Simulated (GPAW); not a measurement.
# S K-edge XANES of TaS2 (R-3m), part 2 of 3

What does one-electron theory with a core hole give for the S K edge of TaS2 (R-3m)?

GPAW 26.7.0; X-ray absorption from dipole matrix elements to empty bands, plane-wave PAW LDA.

So far. Step 2 (The field without a hole): The mesh shows no gap, so the system is treated as a metal and the core electron is put at the Fermi level (neutral cell). Step 3 (Spectrum without a core hole, S atom 2): Main maxima below 24 eV (height): 1.2 eV (1.25), 4.1 eV (1.63), 7.0 eV (1.20), 11.2 eV (1.36), 17.2 eV (0.90) and 21.9 eV (0.91).

The database entry behind the starting cell has ideal inner coordinates that were not refined, so it need not match the best structure at ambient conditions.

### Step 5. Spectrum with XCH, S atom 2

The holes are 6.6 Å apart. In GPAW the data set carries the hole's charge, so charge=0 means a charged cell and charge=-1 a neutral one. The excited electron is kept in the cell, where it fills the lowest empty states and screens the hole. After the field has converged, empty bands are computed with the density fixed and the dipole matrix elements are summed.

xas.py

```python
import numpy as np
from ase import Atoms
from ase.parallel import parprint, paropen
from gpaw import GPAW, PW, FermiDirac, Mixer, MixerDif, setup_paths
from gpaw.test import gen
setup_paths.insert(0, '.')
gen('S', name='fch1s', xcname='LDA', corehole=(1, 0, 1), write_xml=True)
from gpaw.mpi import world
world.barrier()

atoms = Atoms('Ta4S8',
    cell=[[6.64, 0, 0],
     [3.32, -5.75040868, 0],
     [3.32, 1.91680289, -6.09666667]],
    scaled_positions=[[0, 0, 0],
     [0, 0.5, 0],
     [0.5, 0, 0],
     [0.5, 0.5, 0],
     [0.5, 0.25, 0.75],
     [0.5, 0.75, 0.75],
     [0, 0.25, 0.75],
     [0, 0.75, 0.75],
     [0.5, 0.75, 0.25],
     [0.5, 0.25, 0.25],
     [0, 0.75, 0.25],
     [0, 0.25, 0.25]],
    pbc=True)
atoms.calc = calc = GPAW(legacy_gpaw=True, mode=PW(430), xc='LDA', setups={4: 'fch1s'},
    kpts={'size': (5, 5, 5), 'gamma': True}, occupations=FermiDirac(0.1),
    charge=-1, mixer=Mixer(0.1, 5, 50), maxiter=150,
    convergence={'density': 0.0001}, txt='scf.txt')
energy = atoms.get_potential_energy() + calc.get_reference_energy()
ef = calc.get_fermi_level()
out = dict(energy=energy, fermi=ef, forces=atoms.get_forces().tolist())
parprint(f'all-electron energy {energy:.4f} eV, Fermi level {ef:.4f} eV')
ev = np.array([[calc.get_eigenvalues(k, s) for k in range(len(calc.get_ibz_k_points()))] for s in range(calc.get_number_of_spins())])
out['homo'], out['lumo'], out['counts'] = ev[ev < ef].max(), ev[ev > ef].min(), sorted(set((ev < ef).sum((0, 2)).tolist()))
out['filled'] = (ev[:, 0] < ef).sum(1).tolist()

from ase.units import Ha
from gpaw.xas import dipole_matrix_elements
nb = int(calc.get_number_of_electrons() / 2) + 161
top, nb = nb, nb + 8 + nb // 12
nscf = calc.fixed_density(kpts={'size': (6, 6, 6), 'gamma': True}, nbands=nb,
    convergence={'bands': top, 'eigenstates': 1e-5}, maxiter=60, txt='nscf.txt')
cell = atoms.cell.array
ops = [cell.T @ U.T @ np.linalg.inv(cell.T) for U in nscf.wfs.kd.symmetry.op_scc]
E = np.arange(-6, 34, 0.1)
fwhm = np.interp(E, [4, 25], [0.9, 3.5])
Y, X, zero, highest = 0, 0, 1e9, 1e9
for spin in range(nscf.get_number_of_spins()):
    wfs = nscf.wfs
    A = dipole_matrix_elements(wfs.setups[4])
    eps = np.zeros((wfs.kd.nibzkpts, nb))
    d = np.zeros((3, A.shape[1], wfs.kd.nibzkpts, nb), complex)
    for kpt in wfs.kpt_u:
        if kpt.s == spin and 4 in kpt.P_ani:
            eps[kpt.k] = kpt.eps_n * Ha
            d[:, :, kpt.k] = (kpt.weight * wfs.nspins / 2) ** 0.5 * np.inner(A, kpt.P_ani[4])
    world.sum(eps)
    world.sum(d)
    T = np.einsum('amkn,bmkn->abkn', d, d.conj()).real
    T = sum(np.einsum('ai,ijkn,bj->abkn', R, T, R) for R in ops) / len(ops)
    empty = eps > ef
    zero, highest = min(zero, eps[empty].min()), min(highest, eps[:, top - 1].min())
    lines = [(eps, T, empty)] if spin == 0 else lines + [(eps, T, empty)]
for eps, T, empty in lines:
    f = np.einsum('aakn->akn', T).reshape(3, -1)
    x = eps.ravel() - zero
    w = np.interp(x, E, fwhm) / 2.35482
    g = np.exp(-0.5 * ((E[:, None] - x) / w) ** 2) / (w * (2 * np.pi) ** 0.5)
    Y = Y + (f * empty.ravel()) @ g.T
    X = X + (f * ~empty.ravel()) @ g.T
out.update(E=E.round(2).tolist(), xas=Y.tolist(), xes=X.tolist(), zero=zero, valid=highest - zero, nk=len(eps), nb=nb)
for i in range(0, len(E), 10):
    parprint(f'{E[i]:7.2f}', *(f'{v:10.3e}' for v in Y[:, i]))
import json
with paropen('out.json', 'w') as f:
    json.dump(out, f)
```

Run with:

```
$ OMP_NUM_THREADS=1 mpirun -n 4 gpaw python xas.py
```

Numbers of over 12 decimals in the logs are rounded to 6 here.

Log:

```text
Input parameters:
  charge: -1
  convergence: {density: 0.0001}
  kpts: {gamma: True,
         size: (5, 5, 5)}
  maxiter: 150
  mixer: {backend: pulay,
          beta: 0.1,
          method: separate,
          nmaxold: 5,
          weight: 50}
  mode: {ecut: 430.0,
         name: pw}
  occupations: {fixmagmom: False,
                name: fermi-dirac,
                width: 0.1}
  setups: {4: fch1s}

Initialize ...

[... PAW data sets ...]

Reference energy: -1779800.920008  # eV

Spin-paired calculation

[... convergence settings ...]
Symmetries present (total): 2
  [... symmetry matrices ...]

125 k-points: 5 x 5 x 5 Monkhorst-Pack grid
39 k-points in the irreducible part of the Brillouin zone
       k-points in crystal coordinates                weights
   0:     0.00000000    0.00000000    0.00000000          1/125
   1:     0.00000000    0.00000000    0.20000000          2/125
   2:     0.00000000    0.00000000    0.40000000          2/125
   3:     0.00000000    0.20000000   -0.40000000          2/125
   4:     0.00000000    0.20000000   -0.20000000          2/125
   5:     0.00000000    0.20000000    0.00000000          2/125
   6:     0.00000000    0.20000000    0.20000000          2/125
   7:     0.00000000    0.20000000    0.40000000          2/125
   8:     0.00000000    0.40000000   -0.40000000          2/125
   9:     0.00000000    0.40000000   -0.20000000          2/125
          ...
  38:     0.40000000    0.40000000    0.40000000          4/125

Wave functions: Plane wave expansion
  Cutoff energy: 430.000 eV
  Number of coefficients (min, max): 4691, 4752
  Pulay-stress correction: 0.000000 eV/Ang^3 (de/decut=0.000000)
  Using FFTW library
  Wavefunction extrapolation:
    Improved wavefunction reuse through dual PAW basis

Occupation numbers: Fermi-Dirac:
  width: 0.1000  # eV

Eigensolver
   Davidson(niter=2)

Densities:
  Coarse grid: 35*35*35 grid
  Fine grid: 70*70*70 grid
  Total Charge: 0.000000

Density mixing:
  Method: separate
  Backend: pulay
  Linear mixing parameter: 0.1
  old densities: 5
  Width of damping distribution: 1.1
  Damping of long wavelength oscillations: 50

[... Hamiltonian set-up ...]
Number of atoms: 12
Number of atomic orbitals: 84
Number of bands in calculation: 65
Number of valence electrons: 101
Bands to converge: occupied

... initialized

Initializing position-dependent things.

Density initialized from atomic densities
Creating initial wave functions:
  65 bands from LCAO basis set

          Ta      Ta

            Ta      Ta

               S       S

                  S       S

                    S       S

Atomic positions and initial magnetic moments

Positions:
   0 Ta     0.000000    0.000000    0.000000    ( 0.0000,  0.0000,  0.0000)
   1 Ta     1.660000   -2.875204    0.000000    ( 0.0000,  0.0000,  0.0000)
   2 Ta     3.320000    0.000000    0.000000    ( 0.0000,  0.0000,  0.0000)
   3 Ta     4.980000   -2.875204    0.000000    ( 0.0000,  0.0000,  0.0000)
   4 S      6.640000   -0.000000   -4.572500    ( 0.0000,  0.0000,  0.0000)
   5 S      8.300000   -2.875204   -4.572500    ( 0.0000,  0.0000,  0.0000)
   6 S      3.320000   -0.000000   -4.572500    ( 0.0000,  0.0000,  0.0000)
   7 S      4.980000   -2.875204   -4.572500    ( 0.0000,  0.0000,  0.0000)
   8 S      6.640000   -3.833606   -1.524167    ( 0.0000,  0.0000,  0.0000)
   9 S      4.980000   -0.958401   -1.524167    ( 0.0000,  0.0000,  0.0000)
  10 S      3.320000   -3.833606   -1.524167    ( 0.0000,  0.0000,  0.0000)
  11 S      1.660000   -0.958401   -1.524167    ( 0.0000,  0.0000,  0.0000)

Unit cell:
           periodic     x           y           z      points  spacing
  1. axis:    yes    6.640000    0.000000    0.000000    35     0.1391
  2. axis:    yes    3.320000   -5.750409    0.000000    35     0.1567
  3. axis:    yes    3.320000    1.916803   -6.096667    35     0.1742

  Lengths:   6.640000   6.640000   7.201797
  Angles:   90.000000  62.548600  60.000000

Effective grid spacing dv^(1/3) = 0.1758

iter:   1  -109.766497
iter:   2  -108.187182   -0.67  -1.19
iter:   3  -106.228976   -1.08  -1.25
iter:   4  -105.903788   -1.65  -1.40
iter:   5  -105.812246   -1.74  -1.54
iter:   6  -105.879876   -2.04  -1.79
iter:   7  -105.808400   -2.67  -2.06
iter:   8  -105.798756   -3.54  -2.34
iter:   9  -105.790319c  -3.13  -2.47
iter:  10  -105.789717c  -4.05  -2.91
iter:  11  -105.789195c  -4.34  -2.98
iter:  12  -105.789184c  -5.06  -3.23
iter:  13  -105.789165c  -5.38  -3.36
iter:  14  -105.789151c  -6.08  -3.48
iter:  15  -105.789144c  -6.02  -3.56
iter:  16  -105.789150c  -6.34  -3.91
iter:  17  -105.789151c  -6.73  -4.21c
iter:  18  -105.789146c  -7.29  -4.47c
iter:  19  -105.789146c  -8.25c -4.58c

Converged after 19 iterations.

Dipole moment: (0.101699, 0.218946, -0.257151) |e|*Ang

Energy contributions relative to reference atoms: (reference = -1779800.920008)

Kinetic:        +95.883991
Potential:     -103.503674
External:        +0.000000
XC:             -96.929868
Entropy (-ST):   -0.182727
Local:           -1.148231
SIC:             +0.000000
--------------------------
Free energy:   -105.880509
Extrapolated:  -105.789146

Showing only first 2 kpts
 Kpt  Band  Eigenvalues  Occupancy
  0    48      6.10690    2.00000
  0    49      6.70642    1.99962
  0    50      6.70642    1.99962
  0    51      7.47577    1.41205

  1    48      6.26827    2.00000
  1    49      6.67759    1.99972
  1    50      6.67759    1.99972
[...]
Fermi level: 7.56339

No gap
No difference between direct/indirect transitions

Forces in eV/Ang:
  0 Ta    0.00000    0.00000   -0.01663
  1 Ta   -0.77439   -0.44709   -0.48499
  2 Ta    0.00000    0.89419   -0.48499
  3 Ta    0.77439   -0.44709   -0.48499
  4 S     0.00000   -0.00000    0.98638
  5 S     0.04877    0.02816    0.05899
  6 S     0.00000   -0.05631    0.05899
  7 S    -0.04877    0.02816    0.05899
  8 S     0.00000    0.00000    0.20135
  9 S    -0.06928   -0.04000    0.03555
 10 S     0.00000    0.08000    0.03555
 11 S     0.06928   -0.04000    0.03555
Scalar-relativistic atomic LDA calculation for S (Sulfur, Z=16)
Core hole in 1s state (1s occupation: 1.0)
450 radial gridpoints.
|------------------------------------------------|
|------------------------------------------------|
[... the atom generator's iteration count ...]

Energy contributions:
-------------------------
Kinetic:     +307.027779
XC:           -20.036781
Potential:   -593.463960
-------------------------
Total:       -306.472962

state      eigenvalue         ekin         rmax
-----------------------------------------------
1s^1.0 :   -94.587655   125.271961        0.063
2s^2.0 :    -9.346963    20.537295        0.374
2p^6.0 :    -7.528664    20.376522        0.303
3s^2.0 :    -1.141348     3.532854        1.290
3p^4.0 :    -0.722112     2.839097        1.384
-----------------------------------------------
(units: Bohr and Hartree)

Generating PAW setup
Kinetic energy of the core from tauc = 289.375410
Cutoffs:
rc(s)=1.840
rc(p)=1.850
rc(d)=1.700
rc(vbar)=1.720
rc(comp)=1.430
rc(nct)=1.850

Kinetic energy of the core states: 288.605682
Charge: 1.0
Core electrons: 9.0
Valence electrons: 6.0
Pseudo-core charge: 0.024693
Shape function alpha=4.890
Pseudo-electron charge 6.344591
state    eigenvalue         norm
--------------------------------
3s(2) :    -1.141348     1.235204
*s    :    -0.141348
3p(4) :    -0.722112     0.962372
*p    :     0.277888
*d    :     0.000000
--------------------------------

Diagonalizing with gridspacing h=0.050

state   all-electron     PAW
-------------------------------
3s:      -1.141348    -1.142157
3p:      -0.722112    -0.722797
*d:                   -0.153507
*f:                   -0.016109
-------------------------------
<dir> UserWarning: Initial realspace grid (32,32,35) inconsistent with symmetries.
  warnings.warn(
<dir> UserWarning: Using symmetrized grid: (35,35,35).

  warnings.warn('Using symmetrized grid: ({},{},{}).\n'.format(*N_c))
<dir> UserWarning: Initial realspace grid (32,32,35) inconsistent with symmetries.
  warnings.warn(
<dir> UserWarning: Initial realspace grid (32,32,35) inconsistent with symmetries.
  warnings.warn(
<dir> UserWarning: Using symmetrized grid: (35,35,35).

  warnings.warn('Using symmetrized grid: ({},{},{}).\n'.format(*N_c))
<dir> UserWarning: Initial realspace grid (32,32,35) inconsistent with symmetries.
  warnings.warn(
<dir> UserWarning: Using symmetrized grid: (35,35,35).

  warnings.warn('Using symmetrized grid: ({},{},{}).\n'.format(*N_c))
<dir> UserWarning: Using symmetrized grid: (35,35,35).

  warnings.warn('Using symmetrized grid: ({},{},{}).\n'.format(*N_c))
all-electron energy -1779906.7092 eV, Fermi level 7.5634 eV
[...]
31.00  2.226e-06  2.226e-06  2.979e-06
  32.00  2.315e-06  2.315e-06  3.448e-06
  33.00  2.421e-06  2.421e-06  3.696e-06
```

Wall time 11 min (4 MPI ranks of Arm Neoverse V2, shared host); peak memory 0.84 GiB; 44 min of CPU time.

The S K spectrum, S atom 2, excited-electron core hole (neutral cell) (energy from the lowest empty level; intensity scaled to a mean of 1 over the first 20 eV; polarised curves are means over the symmetry-equivalent atoms):

```csv
E (eV),isotropic,ε ⊥ c,ε ∥ c
-2.0,0.00,0.00,0.00
-1.5,0.00,0.00,0.00
-1.0,0.00,0.00,0.01
-0.5,0.09,0.08,0.10
0.0,0.48,0.49,0.46
0.5,1.00,1.07,0.87
1.0,1.11,1.16,1.01
1.5,0.93,0.92,0.95
2.0,0.71,0.69,0.74
2.5,0.69,0.76,0.55
3.0,1.14,1.44,0.54
3.5,1.68,2.12,0.80
4.0,1.27,1.40,1.02
4.5,1.03,0.76,1.57
5.0,0.99,0.63,1.70
5.5,0.92,0.65,1.46
6.0,1.11,0.90,1.52
6.5,1.21,1.08,1.47
7.0,1.02,0.97,1.12
7.5,0.92,0.87,1.00
8.0,1.03,0.95,1.19
8.5,1.19,1.08,1.40
9.0,1.28,1.18,1.47
9.5,1.32,1.27,1.40
10.0,1.33,1.37,1.26
10.5,1.35,1.46,1.12
11.0,1.34,1.50,1.03
11.5,1.26,1.41,0.96
12.0,1.09,1.20,0.88
12.5,0.91,0.98,0.78
13.0,0.77,0.82,0.68
13.5,0.70,0.73,0.62
14.0,0.67,0.70,0.61
14.5,0.69,0.70,0.66
15.0,0.73,0.73,0.75
15.5,0.81,0.79,0.84
16.0,0.87,0.86,0.90
16.5,0.91,0.92,0.89
17.0,0.90,0.93,0.85
17.5,0.88,0.92,0.81
18.0,0.86,0.89,0.80
18.5,0.86,0.87,0.83
19.0,0.86,0.86,0.88
19.5,0.88,0.86,0.93
20.0,0.90,0.87,0.97
20.5,0.92,0.89,0.99
21.0,0.94,0.91,1.00
21.5,0.95,0.94,0.98
22.0,0.95,0.96,0.93
22.5,0.93,0.96,0.86
23.0,0.89,0.95,0.77
23.5,0.84,0.91,0.69
24.0,0.78,0.86,0.62
24.5,0.73,0.81,0.58
25.0,0.70,0.77,0.56
25.5,0.68,0.73,0.58
26.0,0.68,0.72,0.60
26.5,0.69,0.72,0.64
27.0,0.71,0.72,0.68
27.5,0.73,0.74,0.72
28.0,0.76,0.76,0.76
28.5,0.79,0.78,0.81
29.0,0.82,0.80,0.86
29.5,0.85,0.82,0.92
30.0,0.89,0.84,0.99
30.5,0.93,0.85,1.07
31.0,0.97,0.87,1.16
31.5,1.01,0.88,1.26
32.0,1.05,0.90,1.35
```

Main maxima below 24 eV (height): 0.9 eV (1.13), 3.5 eV (1.68), 6.4 eV (1.22), 10.7 eV (1.35), 16.7 eV (0.91) and 21.7 eV (0.95). 

The total-energy difference is 2473.52 eV. One term is added: -16.82 eV, since the hole is spin-paired here and a spin-polarised one costs that much less in the free atom (computed apart). The photon energy is then 2456.70 eV. The functional leaves an error in such absolute values: in the free atom LDA prices this hole 9.1 eV below PBE (computed apart), and PBE is itself good to a few eV.

### Step 6. Reference energy of the cell

The cell and mesh change for the next run, so it gets a reference energy of its own.

scf.py

```python
import numpy as np
from ase import Atoms
from ase.parallel import parprint, paropen
from gpaw import GPAW, PW, FermiDirac, Mixer, MixerDif, setup_paths
from gpaw.test import gen
setup_paths.insert(0, '.')
gen('S', name='nch1s', xcname='LDA', corehole=(1, 0, 0), write_xml=True)
from gpaw.mpi import world
world.barrier()

atoms = Atoms('TaS2',
    cell=[[3.32, 0, 0],
     [-1.66, -2.87520434, 0],
     [0, 1.91680289, -6.09666667]],
    scaled_positions=[[0, 0, 0],
     [0.25, 0.5, 0.75],
     [0.75, 0.5, 0.25]],
    pbc=True)
atoms.calc = calc = GPAW(legacy_gpaw=True, mode=PW(430), xc='LDA', setups={1: 'nch1s'},
    kpts={'size': (9, 9, 9), 'gamma': True}, occupations=FermiDirac(0.1),
    charge=0, mixer=Mixer(0.1, 5, 50), maxiter=150,
    convergence={'density': 0.0001}, txt='scf.txt')
energy = atoms.get_potential_energy() + calc.get_reference_energy()
ef = calc.get_fermi_level()
out = dict(energy=energy, fermi=ef, forces=atoms.get_forces().tolist())
parprint(f'all-electron energy {energy:.4f} eV, Fermi level {ef:.4f} eV')
ev = np.array([[calc.get_eigenvalues(k, s) for k in range(len(calc.get_ibz_k_points()))] for s in range(calc.get_number_of_spins())])
out['homo'], out['lumo'], out['counts'] = ev[ev < ef].max(), ev[ev > ef].min(), sorted(set((ev < ef).sum((0, 2)).tolist()))
out['filled'] = (ev[:, 0] < ef).sum(1).tolist()
import json
with paropen('out.json', 'w') as f:
    json.dump(out, f)
```

Run with:

```
$ OMP_NUM_THREADS=1 mpirun -n 4 gpaw python scf.py
```

Log:

```text
Input parameters:
  convergence: {density: 0.0001}
  kpts: {gamma: True,
         size: (9, 9, 9)}
  maxiter: 150
  mixer: {backend: pulay,
          beta: 0.1,
          method: separate,
          nmaxold: 5,
          weight: 50}
  mode: {ecut: 430.0,
         name: pw}
  occupations: {fixmagmom: False,
                name: fermi-dirac,
                width: 0.1}
  setups: {1: nch1s}

Initialize ...

[...]
3s(2) :    -0.634959     1.191395
*s    :     0.365041
3p(4) :    -0.261139     0.997058
*p    :     0.738861
*d    :     0.000000
--------------------------------

Diagonalizing with gridspacing h=0.050

state   all-electron     PAW
-------------------------------
3s:      -0.634959    -0.635587
3p:      -0.261139    -0.261554
*d:                    0.043150
*f:                    0.074695
-------------------------------
all-electron energy -445595.0508 eV, Fermi level 7.3714 eV
[key lines of the parts left out:]
Converged after 16 iterations.
Dipole moment: (-0.000000, 0.000000, -0.000000) |e|*Ang
Free energy:    -23.586937
Fermi level: 7.37137
```

Elapsed: 18 s, on 4 MPI ranks; peak memory 0.2 GiB.

### Step 7. Spectrum with XCH, S atom 2

A smaller cell brings the holes closer; here they are 3.3 Å apart.

Changed against the first core-hole run: supercell atoms from 12 to 3; the field's mesh follows (5×5×5 to 9×9×9).

xas.py: that of step 5 with these lines changed.

```diff
@@ -10,21 +10,12 @@
 
-atoms = Atoms('Ta4S8',
-    cell=[[6.64, 0, 0],
-     [3.32, -5.75040868, 0],
-     [3.32, 1.91680289, -6.09666667]],
+atoms = Atoms('TaS2',
+    cell=[[3.32, 0, 0],
+     [-1.66, -2.87520434, 0],
+     [0, 1.91680289, -6.09666667]],
     scaled_positions=[[0, 0, 0],
-     [0, 0.5, 0],
-     [0.5, 0, 0],
-     [0.5, 0.5, 0],
-     [0.5, 0.25, 0.75],
-     [0.5, 0.75, 0.75],
-     [0, 0.25, 0.75],
-     [0, 0.75, 0.75],
-     [0.5, 0.75, 0.25],
-     [0.5, 0.25, 0.25],
-     [0, 0.75, 0.25],
-     [0, 0.25, 0.25]],
+     [0.25, 0.5, 0.75],
+     [0.75, 0.5, 0.25]],
     pbc=True)
-atoms.calc = calc = GPAW(legacy_gpaw=True, mode=PW(430), xc='LDA', setups={4: 'fch1s'},
-    kpts={'size': (5, 5, 5), 'gamma': True}, occupations=FermiDirac(0.1),
+atoms.calc = calc = GPAW(legacy_gpaw=True, mode=PW(430), xc='LDA', setups={1: 'fch1s'},
+    kpts={'size': (9, 9, 9), 'gamma': True}, occupations=FermiDirac(0.1),
     charge=-1, mixer=Mixer(0.1, 5, 50), maxiter=150,
@@ -41,6 +32,7 @@
 from gpaw.xas import dipole_matrix_elements
-nb = int(calc.get_number_of_electrons() / 2) + 161
-top, nb = nb, nb + 8 + nb // 12
-nscf = calc.fixed_density(kpts={'size': (6, 6, 6), 'gamma': True}, nbands=nb,
-    convergence={'bands': top, 'eigenstates': 1e-5}, maxiter=60, txt='nscf.txt')
+nb = int(calc.get_number_of_electrons() / 2) + 43
+top = nb
+nscf = calc.fixed_density(kpts={'size': (11, 11, 11), 'gamma': True},
+    convergence={'eigenstates': 1.0}, txt='nscf.txt')
+nscf.diagonalize_full_hamiltonian(nbands=nb)
 cell = atoms.cell.array
@@ -52,3 +44,3 @@
     wfs = nscf.wfs
-    A = dipole_matrix_elements(wfs.setups[4])
+    A = dipole_matrix_elements(wfs.setups[1])
     eps = np.zeros((wfs.kd.nibzkpts, nb))
@@ -56,5 +48,5 @@
     for kpt in wfs.kpt_u:
-        if kpt.s == spin and 4 in kpt.P_ani:
+        if kpt.s == spin and 1 in kpt.P_ani:
             eps[kpt.k] = kpt.eps_n * Ha
-            d[:, :, kpt.k] = (kpt.weight * wfs.nspins / 2) ** 0.5 * np.inner(A, kpt.P_ani[4])
+            d[:, :, kpt.k] = (kpt.weight * wfs.nspins / 2) ** 0.5 * np.inner(A, kpt.P_ani[1])
     world.sum(eps)
```

Run with:

```
$ OMP_NUM_THREADS=1 mpirun -n 4 gpaw python xas.py
```

Log:

```text
Input parameters:
  charge: -1
  convergence: {density: 0.0001}
  kpts: {gamma: True,
         size: (9, 9, 9)}
  maxiter: 150
  mixer: {backend: pulay,
          beta: 0.1,
          method: separate,
          nmaxold: 5,
          weight: 50}
  mode: {ecut: 430.0,
         name: pw}
  occupations: {fixmagmom: False,
                name: fermi-dirac,
                width: 0.1}
  setups: {1: fch1s}

Initialize ...

[...]
*p    :     0.277888
*d    :     0.000000
--------------------------------

Diagonalizing with gridspacing h=0.050

state   all-electron     PAW
-------------------------------
3s:      -1.141348    -1.142157
3p:      -0.722112    -0.722797
*d:                   -0.153507
*f:                   -0.016109
-------------------------------
all-electron energy -443121.4115 eV, Fermi level 7.9638 eV
[...]
32.00  2.303e-06  2.303e-06  3.460e-06
  33.00  2.541e-06  2.541e-06  3.652e-06
[key lines of the parts left out:]
Converged after 17 iterations.
Dipole moment: (-0.003822, 0.062127, -0.247893) |e|*Ang
Free energy:    -34.984706
Fermi level: 7.96376
```

Wall time 5.8 min (4 MPI ranks); peak memory 0.48 GiB; 23 min of CPU time.

These settings depart from the first run's and aren't meant as converged.

The scaled spectrum changes by 20 % r.m.s. Another feature, at 8.7 eV (1.61), becomes the highest below 16 eV; the one at 3.5 eV (1.68) is now at 3.4 eV (1.23).

```csv
E (eV),first run,this run
-2.0,0.00,0.00
-0.5,0.09,0.11
1.0,1.11,0.94
2.5,0.69,0.74
4.0,1.27,1.16
5.5,0.92,1.44
7.0,1.02,0.95
8.5,1.19,1.60
10.0,1.33,1.39
11.5,1.26,0.90
13.0,0.77,0.64
14.5,0.69,0.70
16.0,0.87,0.89
17.5,0.88,0.84
19.0,0.86,0.88
20.5,0.92,0.95
22.0,0.95,0.94
23.5,0.84,0.76
25.0,0.70,0.65
26.5,0.69,0.69
28.0,0.76,0.76
29.5,0.85,0.83
31.0,0.97,0.94
```

[end of part 2 of 3]

[Banner, clock and machine lines of the logs are left out without a mark of their own.]

[Logs are printed without paths, hosts, clocks, repeated set-up lines and the standing remarks that a program may print on its own settings, such as how far it seeks lower states.]

[Hosts, paths, dates, database ids (printed as entryN), source tags and the programs' standing remarks are cut or masked in the printed files.]

[Lists of maxima count a maximum above −3 eV only where it reaches 4 % of the highest in the window and stands out from its surroundings by 2 % of it (1.5 % where it reaches 55 %); shoulders and weaker maxima are passed over, and of the rest the first, up to two pre-edge ones and the few strongest are named.]
